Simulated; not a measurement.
# Bands by layer and vacuum level of monolayer SiS2, part 2 of 2

Aim: the bands that angle-resolved photoemission would see on monolayer SiS2, and the vacuum level.

DFT, PBEsol, plane-wave PAW, default files, scalar-relativistic.

So far: The structure; Relaxing the atoms; Bands by layer.

### Step 3. Bands by layer (continued)

Shapes are the site's partial DOS without matrix elements, which overweights lines from ligand s bands. Intensity against emission energy less the core level's binding energy, zero at the valence-band maximum; read off at these points; 7 of 10 lines; values in % of the unpolarised maximum:

| emission energy less the core level's binding energy (eV) | S K-beta | S K-beta, E along x | S K-beta, E along y | S K-beta, E along z | S L2,3 | Si K-beta | Si K-beta, E along x |
| --- | --- | --- | --- | --- | --- | --- | --- |
| -15.50 | 0.407 | 0.398 | 0.347 | 0.474 | 0.201 | 1.45 | 1.80 |
| -15.00 | 0.605 | 0.581 | 0.463 | 0.772 | 0.643 | 2.32 | 3.03 |
| -14.50 | 1.23 | 1.14 | 0.806 | 1.73 | 6.06 | 5.06 | 7.15 |
| -14.00 | 2.36 | 2.18 | 1.50 | 3.41 | 23.9 | 11.6 | 17.4 |
| -13.50 | 2.67 | 2.57 | 1.81 | 3.64 | 26.6 | 17.5 | 25.9 |
| -13.00 | 2.15 | 2.28 | 1.66 | 2.50 | 21.4 | 24.7 | 32.5 |
| -12.50 | 2.03 | 2.24 | 1.76 | 2.09 | 40.8 | 44.8 | 53.5 |
| -12.00 | 1.90 | 1.99 | 1.63 | 2.09 | 84.4 | 73.2 | 80.0 |
| -11.50 | 1.54 | 1.54 | 1.28 | 1.80 | 85.1 | 67.9 | 65.4 |
| -11.00 | 1.11 | 1.12 | 0.999 | 1.20 | 20.9 | 28.3 | 24.9 |
| -10.50 | 0.967 | 0.996 | 0.967 | 0.938 | 1.78 | 9.03 | 8.23 |
| -10.00 | 1.05 | 1.09 | 1.11 | 0.948 | 0.437 | 4.34 | 4.23 |
| -9.50 | 1.27 | 1.33 | 1.40 | 1.07 | 0.257 | 2.96 | 2.97 |
| -9.00 | 1.70 | 1.80 | 2.01 | 1.30 | 0.187 | 2.51 | 2.56 |
| -8.50 | 2.81 | 2.99 | 3.69 | 1.76 | 0.195 | 2.71 | 2.83 |
| -8.00 | 5.60 | 6.02 | 8.01 | 2.78 | 0.597 | 4.02 | 4.36 |
| -7.50 | 9.71 | 10.7 | 14.0 | 4.42 | 2.09 | 6.61 | 7.54 |
| -7.00 | 13.1 | 14.9 | 18.2 | 6.40 | 4.52 | 9.50 | 11.1 |
| -6.50 | 14.3 | 16.2 | 17.8 | 8.72 | 5.40 | 11.0 | 12.8 |
| -6.00 | 16.3 | 18.2 | 16.3 | 14.3 | 8.03 | 13.4 | 15.4 |
| -5.50 | 20.7 | 22.2 | 16.7 | 23.4 | 14.0 | 19.4 | 21.1 |
| -5.00 | 24.1 | 24.4 | 19.0 | 28.8 | 9.26 | 33.3 | 34.4 |
| -4.50 | 35.1 | 36.1 | 31.2 | 38.0 | 6.40 | 70.0 | 71.8 |
| -4.00 | 47.2 | 54.0 | 44.1 | 43.6 | 6.52 | 97.8 | 95.2 |
| -3.50 | 50.3 | 63.1 | 47.4 | 40.3 | 4.19 | 93.7 | 80.9 |
| -3.00 | 48.9 | 60.0 | 44.7 | 42.0 | 3.45 | 68.5 | 52.9 |
| -2.50 | 59.5 | 66.3 | 51.5 | 60.8 | 5.70 | 54.4 | 43.5 |
| -2.00 | 81.9 | 79.8 | 67.1 | 98.6 | 6.78 | 48.6 | 41.0 |
| -1.65 | 93.6 | 84.7 | 75.6 | 120 | 6.04 | 39.9 | 35.0 |
| -1.50 | 95.4 | 84.2 | 78.7 | 123 | 5.20 | 35.0 | 31.2 |
| -1.00 | 96.6 | 77.6 | 98.1 | 114 | 2.32 | 20.6 | 19.1 |
| -0.65 | 99.9 | 76.5 | 118 | 105 | 1.59 | 15.4 | 14.6 |
| -0.50 | 98.6 | 75.4 | 121 | 99.8 | 1.40 | 13.8 | 13.3 |
| 0.00 | 69.0 | 55.4 | 87.6 | 64.0 | 0.595 | 8.05 | 8.32 |
| 0.50 | 29.0 | 24.2 | 35.8 | 26.8 | 0.118 | 3.75 | 3.82 |
| 1.00 | 11.4 | 9.64 | 13.6 | 11.1 | 0.0351 | 2.07 | 1.98 |

Recipe: projected DOS times atomic cross section and asymmetry factor (unpolarised light, 45° from the beam), occupied states only, Fermi edge at 300 K, a Lorentzian width of 0.2 eV growing by 0 eV per eV of binding energy, and a resolution of 0.6 eV. Each atom is damped by exp[−depth/(λ cos θ)], θ = 75° from the normal, λ from the universal curve. Curves are cut 10 eV under the photon energy, above any shell that the free atom's threshold puts out of reach, or at the lower edge of the window: 10.5 eV at 21.2 eV, 16 eV at 60 eV, 16 eV at 900 eV, 16 eV at 1486.7 eV and 16 eV at 5414.7 eV. Matrix elements of the solid and inelastic losses aren't modelled, nor non-dipole terms, which matter above 3 keV.

How the area divides among the shells (%):

| shell | 21.2 eV | 60 eV | 900 eV | 1486.7 eV | 5414.7 eV |
| --- | --- | --- | --- | --- | --- |
| S 3s | 0.0 | 23.0 | 41.3 | 49.7 | 69.6 |
| S 3p | 96.9 | 66.3 | 47.6 | 38.8 | 18.5 |
| Si 3s | 0.7 | 3.4 | 7.0 | 8.2 | 10.5 |
| Si 3p | 2.4 | 7.2 | 4.2 | 3.2 | 1.4 |

Cross sections used, in Mb an electron:

| shell | 21.2 eV | 60 eV | 900 eV | 1486.7 eV | 5414.7 eV |
| --- | --- | --- | --- | --- | --- |
| S 3s | - | 0.19 | 0.0028 | 9.8e-4 | 4.3e-5 |
| S 3p | 1.1 | 0.18 | 0.0011 | 2.5e-4 | 3.5e-6 |
| Si 3s | 0.13 | 0.15 | 0.0016 | 5.3e-4 | 2.1e-5 |
| Si 3p | 0.15 | 0.13 | 4.1e-4 | 8.8e-5 | 1.1e-6 |

Regions along c: top from 10.3 to 14.5 Å, middle from 8.4 to 9.6 Å. The top region's edge passes close to a layer, so the weights are only a guide.

States with weight above 0.08 nearest the zero at X of the zone, within the window kept, -6.2 to 7.0 eV (levels that the program groups as degenerate share a row):

| E (eV) | weight, total | weight, top | weight, middle |
| --- | --- | --- | --- |
| -3.77 | 2.00 | 0.51 | 0.33 |
| -3.40 | 2.00 | 0.45 | 0.36 |
| -2.73 | 2.00 | 0.53 | 0.37 |
| -1.75 | 2.00 | 0.59 | 0.36 |
| -1.44 | 2.00 | 0.59 | 0.25 |
| -1.34 | 2.00 | 0.55 | 0.25 |
| -0.71 | 2.00 | 0.52 | 0.23 |
| -0.61 | 2.00 | 0.54 | 0.21 |
| -0.20 | 2.00 | 0.58 | 0.19 |
| 3.99 | 2.00 | 0.53 | 0.60 |

States with weight above 0.08 nearest the zero at Γ of the zone, within the window kept, -6.2 to 7.0 eV (levels that the program groups as degenerate share a row):

| E (eV) | weight, total | weight, top | weight, middle |
| --- | --- | --- | --- |
| -1.62 | 1.00 | 0.26 | 0.14 |
| -1.52 | 1.00 | 0.29 | 0.15 |
| -1.46 | 1.00 | 0.31 | 0.16 |
| -0.81 | 1.00 | 0.28 | 0.11 |
| -0.75 | 1.00 | 0.27 | 0.15 |
| -0.73 | 1.00 | 0.29 | 0.09 |
| -0.32 | 1.00 | 0.28 | 0.11 |
| -0.32 | 1.00 | 0.28 | 0.12 |
| -0.27 | 1.00 | 0.27 | 0.10 |
| -0.17 | 1.00 | 0.26 | 0.10 |

States with weight above 0.08 nearest the zero at Y of the zone, within the window kept, -6.2 to 7.0 eV (levels that the program groups as degenerate share a row):

| E (eV) | weight, total | weight, top | weight, middle |
| --- | --- | --- | --- |
| -3.65 | 2.00 | 0.41 | 0.46 |
| -3.09 | 2.00 | 0.49 | 0.37 |
| -2.36 | 2.00 | 0.50 | 0.38 |
| -2.07 | 2.00 | 0.56 | 0.19 |
| -1.58 | 2.00 | 0.60 | 0.32 |
| -1.54 | 2.00 | 0.54 | 0.24 |
| -0.65 | 2.00 | 0.57 | 0.26 |
| -0.25 | 2.00 | 0.55 | 0.21 |
| -0.20 | 2.00 | 0.57 | 0.15 |
| 3.33 | 2.00 | 0.41 | 0.48 |

States with weight above 0.08 nearest the zero at S of the zone, within the window kept, -6.2 to 7.0 eV (levels that the program groups as degenerate share a row):

| E (eV) | weight, total | weight, top | weight, middle |
| --- | --- | --- | --- |
| -3.62 | 2.00 | 0.43 | 0.45 |
| -3.49 | 2.00 | 0.45 | 0.47 |
| -2.30 | 2.00 | 0.51 | 0.28 |
| -2.13 | 2.00 | 0.55 | 0.24 |
| -1.81 | 2.00 | 0.61 | 0.25 |
| -1.19 | 2.00 | 0.57 | 0.32 |
| -0.77 | 2.00 | 0.57 | 0.20 |
| -0.34 | 2.00 | 0.54 | 0.21 |
| -0.01 | 2.00 | 0.56 | 0.18 |
| 4.00 | 2.00 | 0.50 | 0.36 |

The largest force component on a free atom is 0.027 eV/Å, so the atoms are at rest for these settings too.

### Step 4. Field of 0.05 V/Å

A field of 0.05 V/Å is put across the sheet, as a gate would, with the atoms held; the dipole correction keeps the images out.

input.yaml

```yaml
crystal:
  lattice:
    - [7.94685621, 0.0, 0.0]
    - [0.0, 5.879571175, 0.0]
    - [0.0, 0.0, 18.0191747658]
  atoms:
    - { symbol: S, position: [0.3558961688, 0.6563972557, 0.5831411298] }
    - { symbol: S, position: [0.1441038312, 0.1563972557, 0.5831411298] }
    - { symbol: S, position: [0.8966778349, 0.6912581856, 0.5771449791] }
    - { symbol: S, position: [0.6033221651, 0.1912581856, 0.5771449791] }
    - { symbol: Si, position: [0.1358991125, 0.8164508499, 0.539845102] }
    - { symbol: Si, position: [0.3641008875, 0.3164508499, 0.539845102] }
    - { symbol: Si, position: [0.6358991125, 0.1521512131, 0.460154898] }
    - { symbol: Si, position: [0.8641008875, 0.6521512131, 0.460154898] }
    - { symbol: S, position: [0.3966778349, 0.2773438774, 0.4228550209] }
    - { symbol: S, position: [0.1033221651, 0.7773438774, 0.4228550209] }
    - { symbol: S, position: [0.8558961688, 0.3122048073, 0.4168588702] }
    - { symbol: S, position: [0.6441038312, 0.8122048073, 0.4168588702] }
kpoints:
  mp_grid: { grid: [4, 6, 1] }
  band_path:
    path:
      - [0.5, 0.0, 0.0]
      - [0.0, 0.0, 0.0]
      - [0.0, 0.5, 0.0]
      - [0.5, 0.5, 0.0]
      - [0.5, 0.0, 0.0]
    npoints: 12
scf:
  occupations: { method: fermi_dirac, width: 0.02 }
  n_extra_bands: 17
hamiltonian:
  xc: pbesol
  pseudopotentials: { kind: paw }
output:
  forces: true
  write_potential: true
  volumetric_format: []
  fatbands: true
efield:
  axis: 3
  dipole_correction: true
  amplitude: 0.05
```

The run is started by

```console
> dft run input.yaml --threads 4 --pin off --max-ram 11264MiB --backend cpu --events-out ev --progress --plain --runs-dir out
```

Elapsed: 74 s, on 4 threads of Arm Neoverse V2, shared host; peak memory 2 GiB.

Numbers from this step:

```yaml
free_energy: -9573.0126 eV
symmetry_operations: 2
gap_on_the_k_mesh: 3.326 eV
gap_on_the_path: 3.288 eV
least_direct_gap_on_the_path: 3.491 eV
valence_top_on_path: 0.0051 eV
dipole_of_the_cell_along_the_normal: 0.058 e*A
```

Electronic bands along the path, in eV, zero at the valence-band maximum; v1 is the highest filled band, c1 the lowest empty one:

| point | v4 | v3 | v2 | v1 | c1 | c2 | c3 | c4 |
| --- | --- | --- | --- | --- | --- | --- | --- | --- |
| X | -0.62 | -0.62 | -0.21 | -0.20 | 3.98 | 3.99 | 4.36 | 4.37 |
| halfway | -0.39 | -0.37 | -0.25 | -0.23 | 3.60 | 4.09 | 4.21 | 4.40 |
| Γ | -0.33 | -0.32 | -0.28 | -0.17 | 3.46 | 3.82 | 4.00 | 4.19 |
| halfway | -0.49 | -0.45 | -0.34 | -0.27 | 3.54 | 3.66 | 3.84 | 4.28 |
| Y | -0.26 | -0.26 | -0.20 | -0.20 | 3.33 | 3.33 | 3.92 | 3.92 |
| halfway | -0.33 | -0.33 | -0.09 | -0.09 | 3.55 | 3.55 | 3.99 | 3.99 |
| S | -0.34 | -0.34 | -0.01 | -0.01 | 3.99 | 3.99 | 4.09 | 4.09 |
| halfway | -0.47 | -0.47 | -0.05 | -0.04 | 3.92 | 3.93 | 4.09 | 4.10 |
| X | -0.62 | -0.62 | -0.21 | -0.20 | 3.98 | 3.99 | 4.36 | 4.37 |

Side by side:

| quantity | this run | base run | difference |
| --- | --- | --- | --- |
| gap on the path (eV) | 3.2884 | 3.293 | -0.00460 |
| gap on the k-mesh (eV) | 3.3256 | 3.3309 | -0.00528 |

The path shows an indirect gap of 3.29 eV (valence top between S and X, conduction bottom between Γ and Y). The least direct gap is 3.49 eV.

### Step 5. Field of 0.1 V/Å

A field of 0.1 V/Å is put across the sheet, as a gate would, with the atoms held; the dipole correction keeps the images out.

input.yaml: that of step 4 with these lines changed.

```diff
@@ -42,2 +42,2 @@
   dipole_correction: true
-  amplitude: 0.05
+  amplitude: 0.1
```

Wall time 73 s (4 threads); peak memory 2 GiB; 4.8 min of CPU time.

Numbers from this step:

| Item | Value |
| --- | --- |
| free energy | -9573.0170 eV |
| gap on the k-mesh | 3.320 eV |
| gap on the path | 3.283 eV |
| least direct gap on the path | 3.489 eV |
| valence top on path | 0.0047 eV |
| dipole of the cell along the normal | 0.116 e*A |

Electronic bands along the path, in eV, zero at the valence-band maximum; v1 is the highest filled band, c1 the lowest empty one:

| point | v4 | v3 | v2 | v1 | c1 | c2 | c3 | c4 |
| --- | --- | --- | --- | --- | --- | --- | --- | --- |
| X | -0.62 | -0.62 | -0.22 | -0.20 | 3.98 | 3.99 | 4.36 | 4.36 |
| halfway | -0.40 | -0.37 | -0.26 | -0.23 | 3.60 | 4.09 | 4.21 | 4.39 |
| Γ | -0.35 | -0.31 | -0.28 | -0.18 | 3.46 | 3.82 | 3.99 | 4.18 |
| halfway | -0.50 | -0.46 | -0.34 | -0.27 | 3.54 | 3.65 | 3.83 | 4.27 |
| Y | -0.27 | -0.27 | -0.20 | -0.20 | 3.32 | 3.32 | 3.92 | 3.92 |
| halfway | -0.33 | -0.33 | -0.09 | -0.09 | 3.54 | 3.54 | 3.98 | 3.98 |
| S | -0.35 | -0.35 | -0.02 | -0.02 | 3.99 | 3.99 | 4.09 | 4.09 |
| halfway | -0.48 | -0.47 | -0.06 | -0.04 | 3.92 | 3.93 | 4.08 | 4.09 |
| X | -0.62 | -0.62 | -0.22 | -0.20 | 3.98 | 3.99 | 4.36 | 4.36 |

The two runs compared:

| quantity | this run | base run | difference |
| --- | --- | --- | --- |
| gap on the path (eV) | 3.2832 | 3.293 | -0.00980 |
| gap on the k-mesh (eV) | 3.3201 | 3.3309 | -0.0108 |

The path shows an indirect gap of 3.28 eV (valence top between S and X, conduction bottom between Γ and Y). The least direct gap is 3.49 eV.

### Step 6. Field of 0.2 V/Å

A field of 0.2 V/Å is put across the sheet, as a gate would, with the atoms held; the dipole correction keeps the images out.

input.yaml: that of step 5 with these lines changed.

```diff
@@ -42,2 +42,2 @@
   dipole_correction: true
-  amplitude: 0.1
+  amplitude: 0.2
```

It took 74 s on 4 threads; peak memory 2 GiB; 4.9 min of CPU time.

This step gave:

```
free energy                         : -9573.0344 eV
Fermi energy                        : -1.709 eV
gap on the k-mesh                   : 3.308 eV
gap on the path                     : 3.272 eV
least direct gap on the path        : 3.482 eV
valence top on path                 : 0.0041 eV
dipole of the cell along the normal : 0.232 e*A
```

Electronic bands along the path, in eV, zero at the valence-band maximum; v1 is the highest filled band, c1 the lowest empty one:

| point | v4 | v3 | v2 | v1 | c1 | c2 | c3 | c4 |
| --- | --- | --- | --- | --- | --- | --- | --- | --- |
| X | -0.63 | -0.63 | -0.24 | -0.21 | 3.96 | 3.98 | 4.34 | 4.35 |
| halfway | -0.43 | -0.37 | -0.27 | -0.23 | 3.58 | 4.08 | 4.20 | 4.38 |
| Γ | -0.37 | -0.31 | -0.30 | -0.18 | 3.45 | 3.81 | 3.98 | 4.17 |
| halfway | -0.51 | -0.47 | -0.35 | -0.28 | 3.52 | 3.64 | 3.82 | 4.26 |
| Y | -0.28 | -0.28 | -0.20 | -0.20 | 3.31 | 3.31 | 3.91 | 3.91 |
| halfway | -0.34 | -0.34 | -0.10 | -0.10 | 3.53 | 3.53 | 3.97 | 3.97 |
| S | -0.36 | -0.36 | -0.03 | -0.03 | 3.97 | 3.97 | 4.08 | 4.08 |
| halfway | -0.49 | -0.48 | -0.09 | -0.04 | 3.89 | 3.93 | 4.07 | 4.09 |
| X | -0.63 | -0.63 | -0.24 | -0.21 | 3.96 | 3.98 | 4.34 | 4.35 |

The two runs compared:

| quantity | this run | base run | difference |
| --- | --- | --- | --- |
| gap on the path (eV) | 3.2719 | 3.293 | -0.0211 |
| gap on the k-mesh (eV) | 3.3081 | 3.3309 | -0.0228 |

On this path the gap is indirect, 3.27 eV, with the valence top between S and X and the conduction bottom between Γ and Y. The least direct gap is 3.48 eV.

### Step 7. Field of 0.3 V/Å

A field of 0.3 V/Å is put across the sheet, as a gate would, with the atoms held; the dipole correction keeps the images out.

input.yaml: that of step 6 with these lines changed.

```diff
@@ -42,2 +42,2 @@
   dipole_correction: true
-  amplitude: 0.2
+  amplitude: 0.3
```

Wall time 74 s (4 threads); peak memory 2.1 GiB; 4.9 min of CPU time.

This step gave:

- free energy: -9573.0634 eV
- Fermi energy: -1.707 eV
- gap on the k-mesh: 3.295 eV
- gap on the path: 3.259 eV
- least direct gap on the path: 3.470 eV
- valence top on path: 0.0036 eV
- dipole of the cell along the normal: 0.348 e*A

The electronic bands at the labelled points (eV, zero at the valence-band maximum; v1 is the highest filled band, c1 the lowest empty one):

| point | v4 | v3 | v2 | v1 | c1 | c2 | c3 | c4 |
| --- | --- | --- | --- | --- | --- | --- | --- | --- |
| X | -0.63 | -0.63 | -0.25 | -0.21 | 3.94 | 3.98 | 4.33 | 4.34 |
| halfway | -0.45 | -0.36 | -0.29 | -0.23 | 3.57 | 4.06 | 4.18 | 4.36 |
| Γ | -0.40 | -0.32 | -0.30 | -0.19 | 3.44 | 3.79 | 3.97 | 4.15 |
| halfway | -0.52 | -0.49 | -0.36 | -0.28 | 3.51 | 3.63 | 3.81 | 4.25 |
| Y | -0.31 | -0.31 | -0.20 | -0.20 | 3.29 | 3.29 | 3.90 | 3.90 |
| halfway | -0.36 | -0.36 | -0.10 | -0.10 | 3.52 | 3.52 | 3.96 | 3.96 |
| S | -0.38 | -0.38 | -0.04 | -0.04 | 3.95 | 3.95 | 4.06 | 4.06 |
| halfway | -0.51 | -0.48 | -0.10 | -0.04 | 3.87 | 3.92 | 4.05 | 4.08 |
| X | -0.63 | -0.63 | -0.25 | -0.21 | 3.94 | 3.98 | 4.33 | 4.34 |

Side by side:

| quantity | this run | base run | difference |
| --- | --- | --- | --- |
| gap on the path (eV) | 3.2594 | 3.293 | -0.0336 |
| gap on the k-mesh (eV) | 3.2951 | 3.3309 | -0.0358 |

One result that differs is the gap on the k-mesh, 3.30 eV against 3.33 eV.

### Step 8. Field of 0.4 V/Å

A field of 0.4 V/Å is put across the sheet, as a gate would, with the atoms held; the dipole correction keeps the images out.

input.yaml: that of step 7 with these lines changed.

```diff
@@ -42,2 +42,2 @@
   dipole_correction: true
-  amplitude: 0.3
+  amplitude: 0.4
```

It took 76 s on 4 threads; peak memory 2.1 GiB; 5 min of CPU time.

Numbers from this step:

```yaml
free_energy: -9573.1040 eV
fermi_energy: -1.705 eV
gap_on_the_k_mesh: 3.281 eV
gap_on_the_path: 3.246 eV
least_direct_gap_on_the_path: 3.457 eV
valence_top_on_path: 0.0032 eV
dipole_of_the_cell_along_the_normal: 0.464 e*A
```

The electronic bands at the labelled points (eV, zero at the valence-band maximum; v1 is the highest filled band, c1 the lowest empty one):

| point | v4 | v3 | v2 | v1 | c1 | c2 | c3 | c4 |
| --- | --- | --- | --- | --- | --- | --- | --- | --- |
| X | -0.64 | -0.63 | -0.27 | -0.21 | 3.92 | 3.97 | 4.31 | 4.33 |
| halfway | -0.48 | -0.36 | -0.31 | -0.24 | 3.56 | 4.05 | 4.16 | 4.34 |
| Γ | -0.43 | -0.34 | -0.30 | -0.19 | 3.42 | 3.78 | 3.95 | 4.13 |
| halfway | -0.53 | -0.51 | -0.37 | -0.29 | 3.50 | 3.61 | 3.79 | 4.23 |
| Y | -0.33 | -0.33 | -0.20 | -0.20 | 3.28 | 3.28 | 3.88 | 3.88 |
| halfway | -0.38 | -0.38 | -0.11 | -0.11 | 3.50 | 3.50 | 3.94 | 3.94 |
| S | -0.39 | -0.39 | -0.04 | -0.04 | 3.93 | 3.93 | 4.05 | 4.05 |
| halfway | -0.52 | -0.49 | -0.12 | -0.04 | 3.85 | 3.91 | 4.03 | 4.07 |
| X | -0.64 | -0.63 | -0.27 | -0.21 | 3.92 | 3.97 | 4.31 | 4.33 |

The two runs compared:

| quantity | this run | base run | difference |
| --- | --- | --- | --- |
| gap on the path (eV) | 3.2457 | 3.293 | -0.0473 |
| gap on the k-mesh (eV) | 3.2811 | 3.3309 | -0.0498 |

One result that differs is the gap on the k-mesh, 3.28 eV against 3.33 eV.

### Step 9. Summary of results

| Item | Value |
| --- | --- |
| ionisation potential | 6.57 eV |
| electron affinity (Kohn–Sham) | 3.27 eV |

The valence top of monolayer SiS2 lies 6.57 eV below the vacuum and the lowest empty level 3.27 eV. At 21.2 eV the valence spectrum has its highest listed peaks within 10.1 eV at 0.5 eV (S 3p), 1.6 eV (S 3p) and 3.6 eV (S 3p). At 1486.7 eV the valence spectrum has its highest listed peaks within 13 eV at 0.5 eV (S 3p), 1.6 eV (S 3p), 3.9 eV (S 3p), 5.5 eV (S 3s) and 11.7 eV (S 3s). The shell named is the one with most of the intensity, cross sections included, not always the one with most states there. In the main run, from 1486.7 eV towards hard X-rays the S 3s share grows by 20 points, as its cross section falls more slowly with photon energy than those of the shells it gains on. With a field of 0.4 V/Å along the normal, the gap on the path moves from 3.29 to 3.25 eV. The structure comes from a computed Materials Project entry, not from a measurement. The in-plane lattice is the parent's, not this functional's own, and band edges are sensitive to such strain. Where the k-mesh misses a band edge that the path finds, ionisation potential and affinity are moved to the path's edges (step: bands). The affinity uses the Kohn–Sham gap, which is too small, so the true affinity is lower and the true ionisation potential usually higher.

[Logs are printed without paths, hosts, clocks, repeated set-up lines and the standing remarks that a program may print on its own settings, such as how far it seeks lower states.]

[Hosts, paths, dates, database ids (printed as entryN), source tags and the programs' standing remarks are cut or masked in the printed files.]

[Maps of the electrostatic potential energy from the program leave out the sawtooth potential of an applied field or a dipole correction, so their vacuum need not be flat; work functions include it.]
